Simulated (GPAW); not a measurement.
# Core-hole calculation of the Sn K edge in Sn (I4_1/amd), part 2 of 2

Aim: the near-edge shape at the Sn K edge of Sn (I4_1/amd), and what the core hole does to it.

GPAW 26.7.0; X-ray absorption from dipole matrix elements to empty bands, plane-wave PAW PBE.

So far. Step 5 (Spectrum with XCH, Sn atom 1): Main maxima below 27 eV (height): 4.6 eV (1.23) and 24.4 eV (1.01).  Step 6 (Spectrum with FCH, Sn atom 1): The time allowed ran out, so this step gives no result.

The database entry behind the starting cell differs from later determinations by our own check (about 0.15 % long, nanocrystals), so it need not match the best structure at ambient conditions.

## (8) Spectrum with XCH, Sn atom 1

A smaller cell brings the holes closer; here they are 5.8 Å apart.

Changed against the first core-hole run: supercell atoms from 12 to 6; the field's mesh follows (4×4×4 to 5×5×5).

Input file xas.py:

```python
import numpy as np
from ase import Atoms
from ase.parallel import parprint, paropen
from gpaw import GPAW, PW, FermiDirac, Mixer, MixerDif, setup_paths
from gpaw.test import gen
setup_paths.insert(0, '.')
gen('Sn', name='fch1s', xcname='PBE', corehole=(1, 0, 1), write_xml=True)
from gpaw.mpi import world
world.barrier()

atoms = Atoms('Sn6',
    cell=[[0, 5.83928815, 0],
     [5.83928815, 0, 0],
     [2.91964407, 2.91964407, -4.7814]],
    scaled_positions=[[0.58333333, 0.08333333, 0.83333333],
     [0.91666667, 0.41666667, 0.16666667],
     [0.25, 0.75, 0.5],
     [0, 0, 0],
     [0.33333333, 0.33333333, 0.33333333],
     [0.66666667, 0.66666667, 0.66666667]],
    pbc=True)
atoms.calc = calc = GPAW(legacy_gpaw=True, mode=PW(430), xc='PBE', setups={0: 'fch1s'},
    kpts={'size': (5, 5, 5), 'gamma': True}, occupations=FermiDirac(0.1),
    charge=-1, mixer=Mixer(0.1, 5, 50), maxiter=150,
    convergence={'density': 0.0001}, txt='scf.txt')
energy = atoms.get_potential_energy() + calc.get_reference_energy()
ef = calc.get_fermi_level()
out = dict(energy=energy, fermi=ef, forces=atoms.get_forces().tolist())
parprint(f'all-electron energy {energy:.4f} eV, Fermi level {ef:.4f} eV')
ev = np.array([[calc.get_eigenvalues(k, s) for k in range(len(calc.get_ibz_k_points()))] for s in range(calc.get_number_of_spins())])
out['homo'], out['lumo'], out['counts'] = ev[ev < ef].max(), ev[ev > ef].min(), sorted(set((ev < ef).sum((0, 2)).tolist()))
out['filled'] = (ev[:, 0] < ef).sum(1).tolist()

from ase.units import Ha
from gpaw.xas import dipole_matrix_elements
nb = int(calc.get_number_of_electrons() / 2) + 100
top, nb = nb, nb + 8 + nb // 12
nscf = calc.fixed_density(kpts={'size': (6, 6, 6), 'gamma': True}, nbands=nb,
    convergence={'bands': top, 'eigenstates': 1e-5}, maxiter=60, txt='nscf.txt')
cell = atoms.cell.array
ops = [cell.T @ U.T @ np.linalg.inv(cell.T) for U in nscf.wfs.kd.symmetry.op_scc]
E = np.arange(-6, 34, 0.1)
fwhm = np.interp(E, [4, 25], [8.49, 8.49])
Y, X, zero, highest = 0, 0, 1e9, 1e9
for spin in range(nscf.get_number_of_spins()):
    wfs = nscf.wfs
    A = dipole_matrix_elements(wfs.setups[0])
    eps = np.zeros((wfs.kd.nibzkpts, nb))
    d = np.zeros((3, A.shape[1], wfs.kd.nibzkpts, nb), complex)
    for kpt in wfs.kpt_u:
        if kpt.s == spin and 0 in kpt.P_ani:
            eps[kpt.k] = kpt.eps_n * Ha
            d[:, :, kpt.k] = (kpt.weight * wfs.nspins / 2) ** 0.5 * np.inner(A, kpt.P_ani[0])
    world.sum(eps)
    world.sum(d)
    T = np.einsum('amkn,bmkn->abkn', d, d.conj()).real
    T = sum(np.einsum('ai,ijkn,bj->abkn', R, T, R) for R in ops) / len(ops)
    empty = eps > ef
    zero, highest = min(zero, eps[empty].min()), min(highest, eps[:, top - 1].min())
    lines = [(eps, T, empty)] if spin == 0 else lines + [(eps, T, empty)]
for eps, T, empty in lines:
    f = np.einsum('aakn->akn', T).reshape(3, -1)
    x = eps.ravel() - zero
    w = np.interp(x, E, fwhm) / 2.35482
    g = np.exp(-0.5 * ((E[:, None] - x) / w) ** 2) / (w * (2 * np.pi) ** 0.5)
    Y = Y + (f * empty.ravel()) @ g.T
    X = X + (f * ~empty.ravel()) @ g.T
out.update(E=E.round(2).tolist(), xas=Y.tolist(), xes=X.tolist(), zero=zero, valid=highest - zero, nk=len(eps), nb=nb)
for i in range(0, len(E), 10):
    parprint(f'{E[i]:7.2f}', *(f'{v:10.3e}' for v in Y[:, i]))
import json
with paropen('out.json', 'w') as f:
    json.dump(out, f)
```

The run is started by

```console
> OMP_NUM_THREADS=1 mpirun -n 4 gpaw python xas.py
```

Wall time 5.5 min (4 MPI ranks of Arm Neoverse V2, shared host); peak memory 0.67 GiB.

```
E (eV)  first run  this run
  -2.0       0.45      0.44
  -1.0       0.61      0.59
   0.0       0.78      0.76
   1.0       0.94      0.92
   2.0       1.07      1.06
   3.0       1.17      1.16
   4.0       1.22      1.22
   5.0       1.23      1.23
   6.0       1.20      1.21
   7.0       1.14      1.15
   8.0       1.08      1.09
   9.0       1.01      1.02
  10.0       0.96      0.97
  11.0       0.92      0.92
  12.0       0.89      0.89
  13.0       0.87      0.88
  14.0       0.87      0.87
  15.0       0.87      0.88
  16.0       0.88      0.89
  17.0       0.90      0.90
  18.0       0.92      0.92
  19.0       0.94      0.94
  20.0       0.96      0.96
  21.0       0.98      0.98
  22.0       1.00      1.00
  23.0       1.01      1.01
  24.0       1.01      1.01
  25.0       1.01      1.01
  26.0       1.01      1.01
  27.0       1.00      1.01
  28.0       0.99      1.00
  29.0       0.98      0.98
  30.0       0.96      0.96
  31.0       0.93      0.94
```

Against the first run the r.m.s. difference is 1 %. The highest intensity below 24 eV goes from 4.6 eV (1.23) to 4.8 eV (1.23).

The photon energy of the zero moves by -0.06 eV.

## (9) What the core hole does

Both curves are counted from their own zero, so only the shift of weight within the empty states shows.

```csv
E (eV),no hole,XCH
-2.0,0.37,0.45
-1.0,0.51,0.61
0.0,0.66,0.78
1.0,0.82,0.94
2.0,0.97,1.07
3.0,1.09,1.17
4.0,1.18,1.22
5.0,1.22,1.23
6.0,1.23,1.20
7.0,1.20,1.14
8.0,1.15,1.08
9.0,1.09,1.01
10.0,1.03,0.96
11.0,0.98,0.92
12.0,0.94,0.89
13.0,0.91,0.87
14.0,0.89,0.87
15.0,0.88,0.87
16.0,0.88,0.88
17.0,0.88,0.90
18.0,0.90,0.92
19.0,0.91,0.94
20.0,0.93,0.96
21.0,0.95,0.98
22.0,0.97,1.00
23.0,0.99,1.01
24.0,1.00,1.01
25.0,1.00,1.01
26.0,1.00,1.01
27.0,1.00,1.00
28.0,0.99,0.99
29.0,0.98,0.98
30.0,0.96,0.96
```

With each curve scaled to its own mean, the area from −2 to 6 eV with the hole is 7.9 against 7.3, and the centre of weight from −1 to 20 eV moves by -0.2 eV (first and strongest maxima below 20 eV: 5.6 eV (1.23) without the hole, 4.6 eV (1.23) with it), a small effect on these measures.

## (10) Results

```
absorber and edge             : Sn K, atom 1 of the ground-state input (counted from 1)
surroundings                  : 4 Sn at 3.03 Å and 2 Sn at 3.19 Å (6-fold, site symmetry -4m2)
highest intensity below 24 eV : 4.6 eV above the zero, height 1.23
```

The Sn K edge of atom 1, with 4 Sn at 3.03 Å and 2 Sn at 3.19 Å (6-fold, site symmetry -4m2), has its highest intensity of the first 24 eV at 4.6 eV above the zero, 1.2 times the mean level of the first 20 eV (Gaussian full width 8.49 eV). With each curve scaled to its own mean, the area from −2 to 6 eV with the hole is 7.9 against 7.3, and the centre of weight from −1 to 20 eV moves by -0.2 eV (first and strongest maxima below 20 eV: 5.6 eV (1.23) without the hole, 4.6 eV (1.23) with it), a small effect on these measures. Changing the supercell atoms from 12 to 6 alters the shape by 1 % r.m.s., so this setting is converged. The script folds with a Gaussian, whereas the core hole's own line is a Lorentzian, so the onset is too steep and the first peak too high. The structure is a published determination, not relaxed.

[Logs are printed without paths, hosts, clocks, repeated set-up lines and the standing remarks that a program may print on its own settings, such as how far it seeks lower states.]

[Hosts, paths, dates, database ids (printed as entryN), source tags and the programs' standing remarks are cut or masked in the printed files.]

[Lists of maxima count a maximum above −3 eV only where it reaches 4 % of the highest in the window and stands out from its surroundings by 2 % of it (1.5 % where it reaches 55 %); shoulders and weaker maxima are passed over, and of the rest the first, up to two pre-edge ones and the few strongest are named.]
